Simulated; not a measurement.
An input for the program (InHO2 (Pnnm)):

```yaml
crystal:
  lattice:
    - [9.04786544, 0.0, 0.0]
    - [0.0, 5.28057867, 0.0]
    - [0.0, 0.0, 6.57701078]
  atoms:
    - { symbol: In, position: [0.25, 0.5, 0.25] }
    - { symbol: In, position: [0.0, 0.0, 0.0] }
    - { symbol: H, position: [0.25, 0.0, 0.25] }
    - { symbol: H, position: [0.0, 0.5, 0.0] }
    - { symbol: O, position: [0.139827965, 0.86936863, 0.25] }
    - { symbol: O, position: [0.360172035, 0.13063137, 0.25] }
    - { symbol: O, position: [0.110172035, 0.36936863, 0.0] }
    - { symbol: O, position: [0.389827965, 0.63063137, 0.0] }
    - { symbol: In, position: [0.25, 0.5, 0.75] }
    - { symbol: In, position: [0.0, 0.0, 0.5] }
    - { symbol: H, position: [0.25, 0.0, 0.75] }
    - { symbol: H, position: [0.0, 0.5, 0.5] }
    - { symbol: O, position: [0.139827965, 0.86936863, 0.75] }
    - { symbol: O, position: [0.360172035, 0.13063137, 0.75] }
    - { symbol: O, position: [0.110172035, 0.36936863, 0.5] }
    - { symbol: O, position: [0.389827965, 0.63063137, 0.5] }
    - { symbol: In, position: [0.75, 0.5, 0.25] }
    - { symbol: In, position: [0.5, 0.0, 0.0] }
    - { symbol: H, position: [0.75, 0.0, 0.25] }
    - { symbol: H, position: [0.5, 0.5, 0.0] }
    - { symbol: O, position: [0.639827965, 0.86936863, 0.25] }
    - { symbol: O, position: [0.860172035, 0.13063137, 0.25] }
    - { symbol: O, position: [0.610172035, 0.36936863, 0.0] }
    - { symbol: O, position: [0.889827965, 0.63063137, 0.0] }
    - { symbol: In, position: [0.75, 0.5, 0.75] }
    - { symbol: In, position: [0.5, 0.0, 0.5] }
    - { symbol: H, position: [0.75, 0.0, 0.75] }
    - { symbol: H, position: [0.5, 0.5, 0.5] }
    - { symbol: O, position: [0.639827965, 0.86936863, 0.75] }
    - { symbol: O, position: [0.860172035, 0.13063137, 0.75] }
    - { symbol: O, position: [0.610172035, 0.36936863, 0.5] }
    - { symbol: O, position: [0.889827965, 0.63063137, 0.5] }
kpoints:
  mp_grid: { grid: [1, 2, 2] }
hamiltonian:
  xc: lda
scf:
  occupations: { method: fixed }
gw:
  n_empty_bands: 328
  ecut_chi: 60.0
  qp_bands: [v1, c1]
  qp_kpoints: band_edges
  screening: { model: contour_deformation }
```

```sh
dft run input.yaml --threads 16 --pin off --max-ram 36864MiB --backend cpu --events-out ev --progress --plain --runs-dir out
```

**Question.** How long will it take on 16 threads of Arm Neoverse V2, shared host, and how much memory?

It took 18 s; on shared hardware allow 9.2 s to 37 s. Peak host memory was 2.6 GiB. The sizes that set the cost: 6151 plane waves a state, 4 irreducible k points, 432 bands summed, 329 plane waves in the screening and 7 SCF cycles.

The screening grows as filled bands × empty bands × pairs of k points, times the square of the screening basis for the matrix.

[Paths, hosts, dates, memory and timing lines, banners, echoed tables and standing remarks are left out of the program output.]

[Logs are printed without paths, hosts, clocks, repeated set-up lines and the standing remarks that a program may print on its own settings, such as how far it seeks lower states.]

[Runs of the session that timed out or met a known fault of the program may be left out.]

[Cells called generated may have been cut or substituted from an entry of the Crystallography Open Database or the Materials Project.]

[Hosts, paths, dates, database ids (printed as entryN), source tags and the programs' standing remarks are cut or masked in the printed files.]
